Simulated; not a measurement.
# Charge state +1 of Bi_Sn in SnO2 (P4_2/mnm), part 2 of 2

Wanted: the geometry of Bi_Sn at charge +1 in SnO2 (P4_2/mnm), and the states that it brings. We take a cell of 72 host atoms with 1 Sn taken out and 1 Bi put in.

Plane-wave PAW DFT, r2SCAN; relaxation and single points of a defect supercell at fixed charge in a uniform background.

So far: The starting structure; Geometry, r2SCAN.

**3. Single point**

Level of this step: plane-wave PAW DFT, r2SCAN; single point of a charged defect supercell on the structure relaxed with r2SCAN; PAW set soft_1.

The relaxed structure is kept and the sampling changed to a 2×2×2 shifted mesh. This run also reports how far each state near the gap is spread.

The sampling is now a 2×2×2 shifted mesh.

qp1.point/input.yaml reads:

```yaml
crystal:
  checkpoint: "../qp1.relax.run"
  host: checkpoint
total_charge: 1
basis:
  ecutwfc: 500
  xc_grid: 2
hamiltonian:
  xc: r2scan
  pseudopotentials: { kind: paw, paw: { folder: soft_1 } }
kpoints:
  mp_grid: { grid: [2, 2, 2], shift: [0.5, 0.5, 0.5] }
scf:
  occupations: { method: fermi_dirac, width: 0.01 }
  max_iter: 80
output:
  forces: true
  eigenvalues: true
  charged_corrections:
    epsilon: [4.6, 4.6, 4.91]
    static_epsilon: [13.48, 13.48, 10.42]
    defect_position: [0.5, 0.5, 0.666667]
  eigenstates: { localisation: true }
  populations: true
  band_densities: [{ bands: [v1, v1] }, { bands: [c1, c1] }]
  write_density: true
  write_potential: true
  volumetric_format: npy
checkpoint:
  read: "../qp1.relax.run"
  write: "../qp1.point.run"
  compress: false
  write_wavefunctions: false
  write_every: 100000
```

Command:

```
$ dft run input.yaml --threads 4 --pin off --max-ram 15073MiB --backend cpu --events-out ev --progress --plain --runs-dir out
```

Numbers of over 12 decimals in the logs are rounded to 6 here.

The log of the run:

```text
[...]
crystal.checkpoint: the structure is that of <dir>, a `relax` run, at its step 5: its result, under r2scan at a charge of 1 e; 72 atoms read, 0 with a starting moment; crystal.structure_sha256 for this input is
[...]
Crystal: 72 atoms, lattice volume = 869.415 Å³
Basis set: ecut = 500 eV, 22119 PW (Γ), exchange–correlation on 144×144×144 points (8 copies of the dense FFT grid, shifted against one another)
Bands: 384, of which v1, the nominal top of the filled ones, is band 312 counted from 1 (311 counted from 0)
Symmetry: 1 space group operations
[...]
k-points: 4 of 8 (time reversal used)
[...]
Stability of the state it starts from, as read at its close in the unpolarized treatment: not read negative (Ritz values of 1 − χ₀K, real part plus size of imaginary part, from 1.0 to 1.3, by its mixing steps under no symmetry)
[...]
SCF iter   5: F=-178612.808612 eV  HF=-178612.808612 eV  |F-HF|=9.14e-9  |Δ(HF+E_count)|=   3.56e-8  Δρ=3.45e-6  dr2=6.87e-8  dr2_τ=8.62e-9  ethr=1.60e-11  ⟨swp⟩=13.8  Hψ=11071  notcnv=0
SCF 1 converged in 5 iterations: F = -178612.808612 eV  dr2 = 6.87e-8
[...]
SCF converged after 5 iterations
Free energy (F): -178612.808612 eV
[...]
Internal energy: -178612.808612 eV  (E = F + TS)
E sigma→0 (E₀):  -178612.808612 eV
Fermi energy:    9.951433 eV
[...]
--- Forces (eV/Å), atoms counted from 1 ---
  atom   1  Sn     0.00290569    -0.00623366     0.00138136
  atom   2  Sn    -0.00033910    -0.00360620    -0.00615858
  [... 15 atoms left out ...]
  atom  18  O     -0.01034664    -0.00603426     0.00331873
  [... 9 atoms left out ...]
  atom  28  O     -0.00644574     0.01034057    -0.00843458
  [... 5 atoms left out ...]
  atom  34  O     -0.01573493     0.00857527     0.01367856
  [... 10 atoms left out ...]
  atom  45  O      0.01639134    -0.00784087    -0.00967872
  [... 5 atoms left out ...]
  atom  51  O      0.00789137    -0.01208832     0.01234316
  [... 2 atoms left out ...]
  atom  54  O      0.00022535    -0.00232485     0.00108480
  [... 1 atom left out ...]
  atom  56  Sn    -0.00379746     0.00264969    -0.00569912
  [... 5 atoms left out ...]
  atom  62  Sn    -0.00040544    -0.00311152     0.00294598
  [... 5 atoms left out ...]
  atom  68  Bi     0.00012707     0.00058579     0.00107762
  [... 2 atoms left out ...]
  atom  71  O      0.00902193     0.00604552    -0.00226526
  [... 1 atom left out ...]
  max |Σ_I F_I| component: 7.95e-4 eV/Å
[...]
F Makov-Payne    = n/a  (the rows are of the electrons' constant alone; dft place-levels tells what screens the charge)
[...]
--- Band table (eV) ---
[...]
[... further k-points left out ...]
--- Löwdin populations: 72 sites ---
  site symbol       q [e]
     0     Sn     12.1325
     1     Sn     12.1260
  [... 15 atoms left out ...]
    17      O      6.8307
  [... 9 atoms left out ...]
    27      O      6.8210
  [... 5 atoms left out ...]
    33      O      6.8209
  [... 10 atoms left out ...]
    44      O      6.8209
  [... 5 atoms left out ...]
    50      O      6.8210
  [... 2 atoms left out ...]
    53      O      6.8605
  [... 1 atom left out ...]
    55     Sn     12.1303
  [... 5 atoms left out ...]
    61     Sn     12.1302
  [... 5 atoms left out ...]
    67     Bi     12.8103
  [... 2 atoms left out ...]
    70      O      6.8306
  [... 1 atom left out ...]
  spilling = 0.005040 (of n_electrons = 624.000000)
--- Band densities, each state counted as filled ---
  window                                       electrons  max residual (eV)  cut levels
  bands: [v1, v1]                               2.000000             1.5e-9           0
  bands: [c1, c1]                               2.000000             3.0e-4           0
```

Wall time 2.9 min (4 threads of Arm Neoverse V1, shared host); peak memory 7.2 GiB.

Reading the cycles: dr2 is the Hartree energy of the density residual (eV), the measure of convergence; HF is the Harris–Foulkes estimate of the energy, which meets the free energy F at convergence.

Under r2SCAN at a 2×2×2 shifted mesh the largest force component on this structure is 0.02 eV/Å.

States next to the filling edge at the first k-point, on the run's own zero (eigenstates.tsv). The participation number counts the atoms that a state is spread over, of 72; bands count from 0.

```
spin  band  energy (eV)  occupation  participation  largest share on  share
both   306        8.432        2.00           33.6               O54   0.05
both   307        8.436        2.00           30.3               O72   0.07
both   308        8.506        2.00           29.7               O11   0.06
both   309        8.536        2.00           29.5               O30   0.06
both   310        8.539        2.00           40.5               O16   0.04
both   311        8.854        2.00           45.3                O4   0.03
both   312       11.061        0.00           13.4              Bi68   0.19
both   313       12.275        0.00           56.0              Bi68   0.06
both   314       13.451        0.00           47.4              Sn32   0.04
both   315       13.557        0.00           52.1              Sn56   0.04
both   316       13.849        0.00           51.5               Sn7   0.05
```

Under r2SCAN at the first k-point of a 2×2×2 shifted mesh, the highest filled state is spread over 45 of 72 atoms, and the lowest empty one, 2.21 eV above it, is spread over 13 of 72 atoms.

Valence electrons by atom (Löwdin), nearest atoms first, with the excess over far atoms of the same element, which can also hold differences between inequivalent host sites (the log counts sites from 0):

```
atom  distance from the centre (Å)  electrons  excess
Bi68                          0.00     12.810       -
 O71                          2.08      6.831  -0.027
 O18                          2.08      6.831  -0.027
 O45                          2.09      6.821  -0.037
 O51                          2.09      6.821  -0.037
 O28                          2.10      6.821  -0.037
 O34                          2.10      6.821  -0.037
Sn62                          3.23     12.130  -0.002
```

Smooth density of the highest filled band in the ab plane at fractional z = 0.667, through the centre, with atoms of Sn and O and Bi within 0.45 Å of it.

Values in units of 1e-2 Å⁻³, 13 rows by 16 columns, each cell a mean:
```
0.0 0.0 0.0 0.0 0.2 0.4 0.1 0.0 0.0 0.0 0.0 0.0 0.2 0.4 0.1 0.0
0.0 0.0 0.0 0.1 1.1 4.0 1.0 0.1 0.0 0.0 0.0 0.1 1.1 4.1 1.0 0.1
0.0 0.0 0.1 0.0 0.2 1.7 2.4 0.2 0.0 0.0 0.0 0.0 0.1 1.7 2.3 0.2
0.1 0.7 1.8 0.1 0.0 0.1 0.2 0.0 0.0 0.3 0.8 0.0 0.0 0.1 0.1 0.0
0.1 0.9 3.9 2.2 0.2 0.0 0.0 0.0 0.0 0.4 1.6 1.0 0.1 0.0 0.0 0.0
0.0 0.0 0.6 0.7 0.1 0.0 0.0 0.0 0.0 0.0 0.3 0.3 0.0 0.0 0.0 0.0
0.0 0.0 0.0 0.0 0.0 0.0 0.0 0.0 0.0 0.0 0.0 0.0 0.1 0.1 0.0 0.0
0.0 0.0 0.0 0.0 0.3 0.8 0.0 0.0 0.0 0.0 0.0 0.1 0.7 2.0 0.1 0.0
0.0 0.0 0.0 0.0 0.3 1.6 1.1 0.1 0.0 0.0 0.0 0.1 0.7 3.6 2.5 0.2
0.0 0.2 0.4 0.0 0.0 0.2 0.3 0.0 0.0 0.2 0.4 0.0 0.0 0.5 0.6 0.1
0.1 1.4 3.9 0.8 0.1 0.0 0.0 0.0 0.1 1.5 3.9 0.9 0.1 0.0 0.0 0.0
0.0 0.2 2.2 2.0 0.2 0.0 0.0 0.0 0.0 0.2 2.1 1.9 0.2 0.0 0.0 0.0
0.0 0.0 0.1 0.1 0.0 0.0 0.0 0.0 0.0 0.0 0.1 0.1 0.0 0.0 0.0 0.0
```
Columns run along a (9.5 Å), rows up along b (9.5 Å). Atoms in or near the plane, at fractional coordinates: Sn at (0.00, 0.00), O at (0.15, 0.15), O at (0.35, 0.35), Sn at (0.00, 0.50), O at (0.15, 0.65), O at (0.35, 0.85), Sn at (0.50, 0.00), O at (0.65, 0.15), O at (0.85, 0.35), Bi at (0.50, 0.50), O at (0.65, 0.65), O at (0.85, 0.85).

Smooth density of the lowest empty band in the ab plane at fractional z = 0.667, through the centre, with atoms of Sn and O and Bi within 0.45 Å of it.

Ten even steps from '_' (-0.07 Å⁻³) to '@' (0.38 Å⁻³), each cell a mean:
```
......................................................
......................................................
......................................................
............................................::::......
............................................::::......
......................................................
....................................::::..............
................................::----::..............
..........................::....==@@--................
......................::----::..::--::................
....................::----::::::::....................
....................::--::____--::....................
....................::::::....----::..................
..................::....::------::....................
..................****::..::::::......................
................::++**::..............................
..............::--::..................................
................::....................................
......................................................
........::::..........................................
......................................................
......................................................
......................................................
......................................................
```
Columns run along a (9.5 Å), rows up along b (9.5 Å). Atoms in or near the plane, at fractional coordinates: Sn at (0.00, 0.00), O at (0.15, 0.15), O at (0.35, 0.35), Sn at (0.00, 0.50), O at (0.15, 0.65), O at (0.35, 0.85), Sn at (0.50, 0.00), O at (0.65, 0.15), O at (0.85, 0.35), Bi at (0.50, 0.50), O at (0.65, 0.65), O at (0.85, 0.85).

Electrostatic potential energy in the ab plane at fractional z = 0.667, through the centre, with atoms of Sn and O and Bi within 0.45 Å of it. With pseudopotentials it is smooth inside the atoms' cores, unlike the true potential.

Ten even steps from '0' (-34 eV) to '9' (16 eV), each cell a mean:
```
953799999974597358999998537
336899999876333478999987743
678999994126767889999621477
999999972015999999999400389
999999984138999999998622699
999999888899999999988888999
999757889999999985578999999
997202799999999840048999999
886102799998878830049999988
457546999987433564589999864
634899999973000158999998634
973799999861000048999998539
953799999972000048999998537
336899999775200378999987743
678999984126766789999621477
999999971015988999998400389
999999983138999999998622699
999999888899999999988888999
999757889999999985588899999
997202799999999840048999999
886102799999888830159999988
457546999987544664589999864
634899999984364368999998634
973799999973699458999998539
```
Columns run along a (9.5 Å; values clipped at the 3rd and 97th percentile), rows up along b (9.5 Å). Atoms in or near the plane, at fractional coordinates: Sn at (0.00, 0.00), O at (0.15, 0.15), O at (0.35, 0.35), Sn at (0.00, 0.50), O at (0.15, 0.65), O at (0.35, 0.85), Sn at (0.50, 0.00), O at (0.65, 0.15), O at (0.85, 0.35), Bi at (0.50, 0.50), O at (0.65, 0.65), O at (0.85, 0.85).

From the caveats of place-levels on the r2SCAN run of this state at a 2×2×2 shifted mesh, each cut to its opening words:

- charge +1: it parts from the run at its places by a charge that spreads by about 1.9 Å along one vector (1.7 Å or more is wide), by its potential at epsilon [4.6, 4.6, [...]

**4. Results**

```yaml
charge: +1
total_moment: none, the run has no spin polarisation
energy_gained_in_the_first_finished_relaxation_of_this_state_as_set_up: 1.83 eV, from the randomly displaced start
largest_displacement_from_the_ideal_sites: 0.04 Å
neighbours_of_bi68: O 2.08, O 2.08, O 2.09, O 2.09, O 2.09, O 2.09 Å
move_of_bi68_off_its_site: 0.00 Å
highest_filled_state_at_the_first_k_point: spread over 45 of 72 atoms
lowest_empty_state_at_the_first_k_point: 2.21 eV above it, spread over 13 of 72 atoms
```

In words: At charge +1 the cell relaxes by 1.83 eV from its start (a figure that depends in part on that start) in its first finished relaxation; after the last one (r2SCAN) atoms stand up to 0.04 Å from the ideal sites; at the first k-point the highest filled state is spread over 45 of 72 atoms and the lowest empty one lies 2.21 eV above it. place-levels (r2SCAN) holds charge +1 at 0 μB (lowest) and 2 μB (1.78 eV over the lowest), and puts (+1/0) at 1.54 eV above the valence top, with a gap of 1.80 eV. The energy fell by 1.825 eV from the randomly displaced start; against the sites as typed, Sn61 ends farthest off, by 0.04 Å, once the mean shift is taken out. Against a neutral run at the same places, place-levels reads the difference in charge as wide (1.92 Å where it is widest against the cell, wide from 1.66 Å); the carrier so read can be that of either run. Limits: r2SCAN makes the gap too small and tends to spread out bound carriers; spin–orbit coupling, which can matter with heavy atoms, is left out.

[Logs are printed without paths, hosts, clocks, repeated set-up lines and the standing remarks that a program may print on its own settings, such as how far it seeks lower states.]

[Hosts, paths, dates, database ids (printed as entryN), source tags and the programs' standing remarks are cut or masked in the printed files.]

[A defect's name tells the site on which it was built; relaxed atoms can leave that site.]

[For some hosts the program warned that the k-mesh of the response run may be too coarse for force constants and the static dielectric constant; such warnings are not shown here.]
